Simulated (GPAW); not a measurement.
# Angle-resolved view of the (110) face of fcc Au (8-atom slab), part 3 of 4

Aim: the bands that angle-resolved photoemission would see on the (110) face of fcc Au (8-atom slab), and the vacuum level. Spin–orbit coupling is left out of the bands unless a step names it.

GPAW 26.7.0; DFT, PBEsol, PAW datasets of GPAW, plane waves, scalar-relativistic.

So far, work function, upper face (eV): step 3 (relaxing the atoms) 5.06.

## (4) Bands by layer

The main run: bands along the zone's path, each state's share in the top and middle regions, the DOS and the planar potential.

Input file run.py:

```python
import json
import numpy as np
from ase import Atoms
from ase.parallel import paropen
from gpaw import GPAW, PW, FermiDirac, Mixer, MixerDif, setup_paths

setup_paths.insert(0, '.')
atoms = Atoms(['Au', 'Au', 'Au', 'Au', 'Au', 'Au', 'Au', 'Au'],
              cell=[[4.07, 0.0, 0.0], [0.0, 2.877925, 0.0], [0.0, 0.0, 26.072736]],
              scaled_positions=[[1.0, 0.0, 0.692753], [0.5, 0.5, 0.642708], [1.0, 0.0, 0.58318], [0.5, 0.5, 0.527595], [1.0, 0.0, 0.472405], [0.5, 0.5, 0.416821], [1.0, -0.0, 0.357293], [0.5, 0.5, 0.307248]],
              pbc=(True, True, True))
params = dict(mode=PW(420),
              xc='PBEsol',
              kpts={'size': (10, 14, 1), 'gamma': True},
              occupations=FermiDirac(0.05),
              nbands=-10,
              maxiter=200,
              txt='gs.txt',
              mixer=Mixer(0.05, 8, 80))
atoms.calc = calc = GPAW(**params)
atoms.get_potential_energy()
ef = calc.get_fermi_level()
nk, ns = len(calc.get_ibz_k_points()), calc.get_number_of_spins()
out = dict(free=atoms.get_potential_energy(force_consistent=True), ef=ef, nel=calc.get_number_of_electrons(), cell=atoms.cell[:], frac=atoms.get_scaled_positions(wrap=False),
           eig=[[calc.get_eigenvalues(k, s) for k in range(nk)] for s in range(ns)], forces=atoms.get_forces(apply_constraint=False))
out['v'] = calc.get_electrostatic_potential().mean(axis=(0, 1))
out['site_potential'] = calc.get_atomic_electrostatic_potentials()
dos = calc.dos(shift_fermi_level=False)
e = ef + np.arange(-30, 12, 0.05)
out['e'], out['dos'] = e - ef, dos.raw_dos(e, width=0.15)
kpts = [[0.5, 0.0, 0.0], [0.45, 0.0, 0.0], [0.4, 0.0, 0.0], [0.35, 0.0, 0.0], ..., [0.5, 0.035714, 0.0]]  # list cut here
bands = calc.fixed_density(kpts=kpts, symmetry='off', txt='bands.txt', convergence={'bands': -2})
out['band_e'] = [[bands.get_eigenvalues(k, s) for k in range(len(kpts))] for s in range(ns)]
bands.write('bands.gpw', mode='all')
with paropen('out.json', 'w') as f:
    json.dump(out, f, default=lambda a: a.tolist())
```

The run is started by

```sh
$ gpaw-setup -f PBEsol Au > setup.log
$ OMP_NUM_THREADS=1 mpirun -n 8 gpaw python run.py > run.log
```

Numbers of over 12 decimals in the logs are rounded to 6 here.

The log of the run:

```text
__  _  _
 | _ |_)|_||  |
 |__||  | ||/\| - 26.7.0

units:  Angstrom and eV
cores:  8
OpenMP: True

Versions:

Paths:

Git-hashes:

OMP_NUM_THREADS: 1

Environment variables:
  GPAW_CPUPY:          False
  GPAW_DEBUG:          False
  GPAW_MPI_BACKEND:    cgpaw
  GPAW_MPI_OPTIONS:    None
  GPAW_NO_C_EXTENSION: False
  GPAW_NO_GPU_MPI:     False
  GPAW_TRACE:          False
  GPAW_USE_GPUS:       False

Input parameters:
  mode=PW(ecut=420.0),
  kpts=MonkhorstPack(size=(10, 14, 1), gamma=True),
  maxiter=200,
  mixer=Pulay(name='pulay', nmaxold=8, beta=0.05, weight=80, sigma=0.015, g_ss=None),
  nbands=-10,
  occupations=Occupations(name='fermi-dirac', width=0.05, fixmagmom=False),
  xc=XC(name='PBEsol')

Diagonalizing LCAO Hamiltonian
Converting LCAO to pw mode
   .---------.
  /|         |
 * |         |
 | |         |
 | |         |
 | |         |
 | |         |
 | |         |
 | |         |
 | |         |
 | |         |
 | |         |
 Au|   Au    |
 | |         |
 | |         |
 Au|         |
 | |   Au    |
 | |         |
 | |         |
 Au|         |
 | |   Au    |
 | |         |
 | |         |
 Au|   Au    |
 | |         |
 | |         |
 | |         |
 | |         |
 | |         |
 | |         |
 | |         |
 | |         |
 | .---------.
 |/         /
 *---------*

Atoms  # Å, Bohr magnetons
|   | symbol |        x |        y |         z |    initial magnetic moments |
|---|--------|----------|----------|-----------|-----------------------------|
| 0 |     Au | 4.070000 | 0.000000 | 18.061966 | ( 0.0000,  0.0000,  0.0000) |
| 1 |     Au | 2.035000 | 1.438962 | 16.757156 | ( 0.0000,  0.0000,  0.0000) |
| 2 |     Au | 4.070000 | 0.000000 | 15.205098 | ( 0.0000,  0.0000,  0.0000) |
| 3 |     Au | 2.035000 | 1.438962 | 13.755845 | ( 0.0000,  0.0000,  0.0000) |
| 4 |     Au | 4.070000 | 0.000000 | 12.316891 | ( 0.0000,  0.0000,  0.0000) |
| 5 |     Au | 2.035000 | 1.438962 | 10.867664 | ( 0.0000,  0.0000,  0.0000) |
| 6 |     Au | 4.070000 | 0.000000 |  9.315606 | ( 0.0000,  0.0000,  0.0000) |
| 7 |     Au | 2.035000 | 1.438962 |  8.010796 | ( 0.0000,  0.0000,  0.0000) |

Unit cell  # Å
| periodic |        x |        y |         z |   lengths |    angles |
|----------|----------|----------|-----------|-----------|-----------|
|      yes | 4.070000 | 0.000000 |  0.000000 |  4.070000 | 90.000000 |
|      yes | 0.000000 | 2.877925 |  0.000000 |  2.877925 | 90.000000 |
|      yes | 0.000000 | 0.000000 | 26.072736 | 26.072736 | 90.000000 |

Number of symmetries: 4
Symmetry operations  # r_c * U_cc + t_c -> r_c
|   | kind |            matrix            |
|---|------|------------------------------|
| 0 |  E   |  1, 0, 0,  0, 1, 0,  0, 0, 1 |
| 1 |  σ   |  1, 0, 0,  0,-1, 0,  0, 0, 1 |
| 2 |  σ   | -1, 0, 0,  0, 1, 0,  0, 0, 1 |
| 3 |  C2  | -1, 0, 0,  0,-1, 0,  0, 0, 1 |

BZ-sampling:
  Number of BZ points: 140
  Number of IBZ points: 48

  Monkhorst-Pack size: [10, 14, 1]
  Monkhorst-Pack shift: [0.05, 0.035714, 0.0]

K-points  # in reciprocal-cell coordinates
|     |                                coordinates |     weight |
|-----|--------------------------------------------|------------|
|   0 | (  0.00000000,   0.00000000,   0.00000000) | 0.00714286 |
|   1 | (  0.00000000,   0.07142857,   0.00000000) | 0.01428571 |
|   2 | (  0.00000000,   0.14285714,   0.00000000) | 0.01428571 |
|   3 | (  0.00000000,   0.21428571,   0.00000000) | 0.01428571 |
|   4 | (  0.00000000,   0.28571429,   0.00000000) | 0.01428571 |
|   5 | (  0.00000000,   0.35714286,   0.00000000) | 0.01428571 |
|   6 | (  0.00000000,   0.42857143,   0.00000000) | 0.01428571 |
|   7 | (  0.00000000,   0.50000000,   0.00000000) | 0.00714286 |
|   8 | (  0.10000000,   0.00000000,   0.00000000) | 0.01428571 |
|   9 | (  0.10000000,   0.07142857,   0.00000000) | 0.02857143 |
| ... |                                            |            |
|  47 | (  0.50000000,   0.50000000,   0.00000000) | 0.00714286 |

Plane wave coefficients: 6026
Cutoff: 420.0 eV

Spin-components: 1 (collinear spins)
Bands:           54
Projectors:      48
Spin-degeneracy: 2
Datatype:        complex128

  Storage: CPU
  Wave functions: 248_956_416 bytes (31_119_552 per core)
  Projectors: 106_036_992 bytes (13_254_624 per core)

Parallelization:
  kpt:    8
  domain: 1
  band:   1

Density:
  Valence electrons: 88.0
  Components: 1
  Grid points: [ 20  14 125]
  Charge: 0.0  # |e|

Potential:
  Grid points: [ 20  14 125]

species:
  Au:
    name:    Gold
    Z:       79.0
    valence: 11
    core:    68
    charge:  0.0  # [|e|]
    compensation charges:
      type: gauss
      rc: 0.42  # [Å]
      lmax: 2
    cutoffs:
      filter: 2.33  # [Å]
      core: 2.81  # [Å]
    projectors
    | kind |    occ | energy [eV] | rcut [Å] |
    |------|--------|-------------|----------|
    |   6s |  1.000 |      -5.766 |    1.323 |
    |   6p |  0.000 |      -0.708 |    1.323 |
    |   5d | 10.000 |      -6.915 |    1.323 |
    |    s |        |      21.446 |    1.323 |
    |    p |        |      26.504 |    1.323 |
    |    d |        |      20.296 |    1.323 |

    Using partial waves for Au as LCAO basis

Reference energy: -4131645.245779  # eV

eigensolver:
  PPCG
  Converge bands: occupied
  niter=2

density mixing:
  Pulay-Mixer
  Linear mixing parameters: 0.05
  Old densities: 8
  Fourier metric: weight=80, sigma=0.015

occupation numbers:
  Fermi-Dirac:
    width: 0.0500  # eV

poisson solver:
  ecut: 3360.0  # eV

xc functional:
  name: PBEsol with 2 nearest neighbor stencil

Initialization done in: 2.029 s

convergence criteria:
- Maximum [total energy] change in last 3 cyles: 0.0005 eV / valence electron
- Maximum integral of absolute [dens]ity change: 0.0001 electrons / valence electron
- Maximum integral of absolute [eigenst]ate change: 4e-08 eV^2 / valence electron
maximum number of iterations: 200

SCF iterations
|iter     |     time |      energy | eigst |  dens |
|---------|----------|-------------|-------|-------|
|iter:   1|       0s |  -31.219542 | -0.13 |       |
|iter:   2|       3s |  -30.618109 | -1.82 | -1.07 |
|iter:   3|       6s |  -29.626895 | -2.12 | -1.12 |
|iter:   4|      10s |  -28.679158 | -1.49 | -1.26 |
|iter:   5|      13s |  -28.669439 | -2.52 | -1.87 |
|iter:   6|      16s |  -28.648005c| -3.31 | -2.01 |
|iter:   7|      19s |  -28.631824c| -2.93 | -2.08 |
|iter:   8|      22s |  -28.628789c| -3.98 | -2.53 |
|iter:   9|      25s |  -28.627288c| -3.57 | -2.56 |
|iter:  10|      29s |  -28.626152c| -4.30 | -2.71 |
|iter:  11|      32s |  -28.626176c| -5.16 | -3.32 |
|iter:  12|      35s |  -28.626157c| -5.75 | -3.48 |
|iter:  13|      38s |  -28.626155c| -5.81 | -3.66 |
|iter:  14|      41s |  -28.626159c| -6.51 | -3.92 |
|iter:  15|      45s |  -28.626161c| -6.98 | -4.00 |
|iter:  16|      48s |  -28.626158c| -6.85 | -4.03c|
|iter:  17|      51s |  -28.626157c| -7.28 | -4.35c|
|iter:  18|      54s |  -28.626157c| -7.50c| -4.49c|

Converged in 18 steps
SCF loop duration: 56.752 s (3.153 s/step)
Energy contributions relative to reference atoms: (reference = -4131645.245779)

Energy contributions:
  Kinetic:         -78.267437
  Coulomb:          64.840373
  Zero:              0.930311
  External:          0.000000
  Xc:              -16.116988
  Entropy:          -0.024833
  Spinorbit:         0.000000
  ----------------------------
  Free energy:     -28.638574
  Extrapolated:    -28.626157

dipole moment: (-55.711277, -39.393827, -0.000571)  # |e|*Ang

Fermi level: 1.472
Eigenvalues  # (at kpt = [0.000, 0.000, 0.000])
| band index |      eig [eV] | occ [0-2] |
|------------|---------------|-----------|
|          0 |        -8.015 |     2.000 |
|        ... |               |           |
|         37 |        -0.720 |     2.000 |
|         38 |        -0.497 |     2.000 |
|         39 |        -0.490 |     2.000 |
|         40 |        -0.433 |     2.000 |
|         41 |        -0.106 |     2.000 |
|         42 |        -0.064 |     2.000 |
|         43 |        -0.035 |     2.000 |
|         44 |         0.974 |     2.000 |
|         45 |         2.652 |     0.000 |
|         46 |         3.385 |     0.000 |
|         47 |         4.713 |     0.000 |
|         48 |         5.130 |     0.000 |
|         49 |         6.084 |     0.000 |
|         50 |         6.395 |     0.000 |
|         51 |         7.073 |     0.000 |
|         52 |         7.162 |     0.000 |
|         53 |         7.311 |     0.000 |

No gap
No difference between direct/indirect transitions

Forces  # eV/Ang
|       x |       y |        z |
|---------|---------|----------|
| 0.00000 | 0.00000 |  0.03687 |  # Au   0
| 0.00000 | 0.00000 |  0.01947 |  # Au   1
| 0.00000 | 0.00000 | -0.00310 |  # Au   2
| 0.00000 | 0.00000 |  0.24729 |  # Au   3
| 0.00000 | 0.00000 | -0.24713 |  # Au   4
| 0.00000 | 0.00000 |  0.00298 |  # Au   5
| 0.00000 | 0.00000 | -0.01952 |  # Au   6
| 0.00000 | 0.00000 | -0.03689 |  # Au   7

Force computation time: 0.543  # s
```

It took 1.9 min on 8 MPI ranks of Arm Neoverse V1, shared host.

Numbers from this step:

| Item | Value |
| --- | --- |
| free energy | -28.64 eV |
| Fermi energy | 1.472 eV |
| work function, upper face | 5.108 eV |
| work function, lower face | 5.108 eV |
| DOS at the Fermi level | 2.952 states/eV/cell |

A(k,E), total over k along the path and E. Zero: Fermi level.

Ten even steps from '0' (0.0 eV⁻¹) to '9' (13.1 eV⁻¹), each cell a mean:
```
000011111000100000125610010000
000000000001100000112210000000
000000000000010001010001001000
011100100100011021200010200200
210111111000011201022201021022
000000000001002221200011101000
011000000010002331000001110100
011110001000002222222211112010
200001100000111000000011121212
111101111111131000000001212221
877656654445789977789852123358
985555456678886676544478555689
358766777766767755543334655753
544666677767653345445555776555
788777765564211124554435567677
889987765554333345577678978998
555566666644444444467887898665
221112234666555543344567544332
233333334565545654454333442222
123444443223465567632211135311
532111111111222210122222112566
221111110011000000000000000001
```
Columns: k along the path (Å⁻¹) from 0 to 3.73; rows upwards: E (eV) from -7.7 to 3.7.

A(k,E), top over k along the path and E. Zero: Fermi level.

Values in eV⁻¹, 12 rows by 16 columns, each cell a mean:
```
0.02 0.13 0.44 0.54 0.33 0.06 0.44 0.08 0.02 0.27 0.73 1.10 0.16 0.37 0.05 0.02
0.10 0.34 0.28 0.15 0.14 0.30 0.17 0.37 0.17 0.44 0.43 0.33 0.39 0.20 0.51 0.06
0.73 0.49 0.50 0.37 0.30 0.07 0.27 0.56 0.74 0.65 0.66 0.64 0.51 0.44 0.42 0.79
0.22 0.49 0.15 0.07 0.11 0.34 0.12 0.51 1.10 0.76 0.35 0.25 0.63 0.55 0.44 0.16
0.56 0.46 0.47 0.42 0.36 0.12 0.28 0.53 0.18 0.17 0.20 0.35 0.56 0.76 0.65 0.60
2.36 1.91 1.63 1.68 1.37 1.27 1.86 2.04 1.89 1.60 1.88 1.98 0.80 0.75 1.30 2.18
2.03 2.17 2.21 2.32 2.63 2.74 2.81 2.63 2.55 2.63 1.73 1.27 2.55 2.17 2.46 2.24
2.42 2.30 2.58 2.43 2.28 2.36 1.79 1.10 1.22 1.45 1.78 1.97 1.97 2.76 2.37 2.34
2.50 2.48 2.36 2.46 2.43 1.94 1.47 1.51 1.51 1.58 2.12 2.56 2.89 2.91 2.63 2.58
0.72 0.81 0.93 0.99 1.51 2.13 2.09 1.73 1.58 1.74 1.82 1.81 1.74 1.65 1.51 0.74
1.15 1.28 1.21 1.11 0.86 0.75 1.21 1.57 1.69 1.59 1.09 0.73 0.71 0.92 1.21 1.14
0.86 0.56 0.40 0.41 0.37 0.42 0.30 0.18 0.16 0.10 0.21 0.25 0.18 0.09 0.27 0.85
```
Columns: k along the path (Å⁻¹) from 0 to 3.73; rows upwards: E (eV) from -7.7 to 3.7.

A(k,E), middle over k along the path and E. Zero: Fermi level.

Values in eV⁻¹, 12 rows by 16 columns, each cell a mean:
```
0.01 0.11 0.37 0.40 0.46 0.09 0.49 0.07 0.02 0.33 1.32 1.94 0.29 0.26 0.03 0.01
0.04 0.26 0.21 0.34 0.29 0.24 0.32 0.28 0.17 0.49 0.50 0.36 0.59 0.23 0.24 0.02
0.21 0.36 0.54 0.49 0.29 0.06 0.22 0.69 0.64 0.63 0.37 0.35 0.47 0.54 0.29 0.19
0.17 0.28 0.22 0.06 0.07 0.19 0.09 0.82 1.68 1.08 0.67 0.38 0.46 0.59 0.46 0.14
0.44 0.41 0.35 0.24 0.21 0.11 0.31 0.74 0.56 0.36 0.34 0.60 0.72 0.62 0.81 0.55
1.60 1.35 1.21 1.43 1.22 1.41 1.70 2.40 2.15 2.04 2.06 1.83 0.77 0.85 1.05 1.58
3.56 3.11 2.38 2.17 2.50 2.71 3.30 3.23 2.82 2.02 1.72 1.80 2.46 2.21 2.45 3.47
2.73 2.51 3.06 3.36 3.10 2.99 2.82 1.61 1.72 2.22 2.00 2.14 2.41 2.41 2.79 2.75
4.45 4.63 4.24 3.16 2.81 2.56 1.67 1.42 1.73 2.75 3.37 3.15 3.14 4.15 4.37 4.52
1.47 1.24 1.38 2.04 2.69 2.49 2.14 2.19 1.77 1.39 2.30 3.71 3.98 2.86 1.99 1.51
0.67 1.68 2.15 2.02 2.06 2.48 2.85 3.25 3.66 3.67 2.12 0.94 1.13 2.39 1.66 0.43
2.19 0.93 0.62 0.67 0.44 0.45 0.93 0.85 0.71 0.37 0.98 1.15 0.83 0.34 1.40 2.62
```
Columns: k along the path (Å⁻¹) from 0 to 3.73; rows upwards: E (eV) from -7.7 to 3.7.

Peaks of A(k,E) at the labelled points: for each region the eleven nearest the zero at most, each over 6 % of that point's highest, and the highest may be left out; weight and spread sum the levels within three half widths or 0.3 eV, so near peaks share levels. Peaks of the spectral function, the first 40 of 132 rows:

```csv
point,weight on,E (eV),A (1/eV),weight near the peak,rms spread of levels (eV)
X,total,-3.82,11.93,6,0.157
X,total,-3.68,12.05,6,0.14
X,total,-3.5,10.8,4,0.096
X,total,-3.18,10.05,4,0.123
X,total,-2.94,9.678,4,0.123
X,total,-2.36,11.14,8,0.122
X,total,-2.08,20.82,10,0.173
X,total,-1.82,14.08,10,0.187
X,total,-1.74,14.32,6,0.097
X,total,-0.58,8.164,2,0
X,total,1.36,7.953,2,0
X,top,-3.82,3.458,1.752,0.156
X,top,-3.68,3.568,1.809,0.14
X,top,-3.5,3.283,1.224,0.096
X,top,-3.18,2.914,1.025,0.121
X,top,-2.94,2.185,1.025,0.121
X,top,-2.36,2.017,1.737,0.109
X,top,-2.08,5.24,2.649,0.174
X,top,-1.82,5.506,3.238,0.174
X,top,-1.74,5.259,2.265,0.096
X,top,-0.58,2.496,0.612,0
X,top,1.36,3.338,0.842,0
X,middle,-4.06,2.955,1.697,0.191
X,middle,-3.82,3.901,1.788,0.148
X,middle,-3.68,3.997,1.917,0.137
X,middle,-3.5,3.256,1.257,0.096
X,middle,-3.18,2.92,1.367,0.12
X,middle,-2.94,3.82,1.367,0.12
X,middle,-2.36,5.182,3.585,0.126
X,middle,-2.08,8.483,3.717,0.139
X,middle,-1.6,3.402,1.064,0.085
X,middle,-0.58,2.083,0.507,0
X,middle,1.36,0.677,0.166,0
Γ,total,-2.98,10.96,7,0.189
Γ,total,-2.8,11.57,6,0.154
Γ,total,-2.62,9.818,5,0.152
Γ,total,-2.38,6.677,4,0.175
Γ,total,-2.18,6.577,5,0.181
Γ,total,-1.96,12,4,0.11
Γ,total,-1.54,11.39,3,0.029
```

The planar mean, electrostatic potential oscillates, so the rows of the table below give means over windows of 1.46 Å about each position, cut where the curve ends. Its maxima inside the range that stand out by 2 % of the span (Å: eV): 8.7: -8.07, 10.1: -4.65, 11.6: -6.10, 13.0: -6.29, 14.5: -6.10, 16.0: -4.65, 17.4: -8.07. Its minima: 8.0: -13.1, 9.3: -13.6, 10.8: -13.4, 12.3: -13.6, 13.8: -13.6, 15.2: -13.4, 16.8: -13.6, 18.0: -13.1.

From the Fermi level. Table of planar mean, electrostatic potential by z; means over each step:

```csv
z (Å),"planar mean, electrostatic potential (eV)"
0.73,5.11
2.19,5.11
3.65,5.11
5.11,5.09
6.57,3.75
8.03,-8.96
9.49,-9.50
10.95,-9.48
12.41,-9.81
13.87,-9.78
15.33,-9.28
16.79,-9.99
18.25,-7.69
19.71,4.36
21.17,5.09
22.63,5.11
24.09,5.11
25.55,5.11
```

The DOS has structure finer than the step of the table below, so its rows give means over 0.5 eV, whole bins alone (the curve runs from -10.8 to 3.95 eV). Peaks (eV: height): -6.15: 13.3, -4.25: 20.8, -3.45: 17.6, -1.95: 22.2.

Table of DOS by E, zero at the Fermi level; means over each step:

```csv
E (eV),DOS (states/eV/cell)
-10.0,3.0e-4
-9.5,0.189
-9.0,0.412
-8.5,0.748
-8.0,0.953
-7.5,1.72
-7.0,4.52
-6.5,9.12
-6.0,12.7
-5.5,11.2
-5.0,16.6
-4.5,18.4
-4.0,17.0
-3.5,16.1
-3.0,16.4
-2.5,15.6
-2.0,20.6
-1.5,7.62
-1.0,2.51
-0.5,2.22
0.0,2.62
0.5,2.15
1.0,2.16
1.5,3.23
2.0,2.55
2.5,2.58
3.0,1.98
3.5,2.86
```

Electrostatic potential energy averaged over the atom's compensation charge by atom:

```csv
atom,electrostatic potential energy averaged over the atom's compensation charge (eV)
Au1,-81.9
Au2,-82.6
Au3,-82.6
Au4,-82.7
Au5,-82.7
Au6,-82.6
Au7,-82.6
Au8,-81.9
```

States with weight above 0.08 nearest the zero at X of the zone, within the window kept, -7.9 to 4.0 eV (levels that the program groups as degenerate share a row):

```csv
E (eV),"weight, total","weight, top","weight, middle"
-2.93,2.00,0.43,0.82
-2.37,2.00,0.30,0.99
-2.18,2.00,0.47,0.88
-2.07,2.00,0.71,0.41
-2.06,2.00,0.26,1.30
-1.83,2.00,0.91,0.13
-1.72,2.00,0.74,0.26
-1.60,2.00,0.61,0.67
-0.59,2.00,0.61,0.51
1.37,2.00,0.84,0.17
```

States with weight above 0.08 nearest the zero at Y of the zone, within the window kept, -7.9 to 4.0 eV (levels that the program groups as degenerate share a row):

```csv
E (eV),"weight, total","weight, top","weight, middle"
-2.28,2.00,0.55,0.75
-2.22,2.00,0.65,0.58
-1.95,2.00,0.54,0.64
-1.83,2.00,0.80,0.27
-1.72,2.00,0.46,0.76
-1.58,2.00,0.47,0.76
-0.05,2.00,0.18,1.32
0.28,2.00,0.51,0.54
0.64,2.00,0.65,0.63
1.39,2.00,0.66,0.43
```

States with weight above 0.08 nearest the zero at S of the zone, within the window kept, -7.9 to 4.0 eV (levels that the program groups as degenerate share a row):

```csv
E (eV),"weight, total","weight, top","weight, middle"
-3.20,2.00,0.62,0.65
-2.95,2.00,0.58,0.42
-2.27,2.00,0.59,0.61
-1.95,2.00,0.10,1.54
-1.82,2.00,0.59,0.50
-1.72,2.00,0.72,0.29
-1.62,2.00,0.79,0.32
-0.05,2.00,0.42,0.85
1.62,2.00,0.72,0.35
3.22,2.00,0.09,1.37
```

The largest force component on a free atom is 0.037 eV/Å, a little over the usual target of 0.03 eV/Å. The work function differs by 0.04 eV from that of the relaxation's coarser mesh, a measure of the mesh error.

(Continued in part 4 of 4.)

[Logs are printed without paths, hosts, clocks, repeated set-up lines and the standing remarks that a program may print on its own settings, such as how far it seeks lower states.]

[Hosts, paths, dates, database ids (printed as entryN), source tags and the programs' standing remarks are cut or masked in the printed files.]

[Maps of the electrostatic potential energy from the unnamed code leave out the sawtooth potential of an applied field or a dipole correction, so their vacuum need not be flat; work functions include it.]
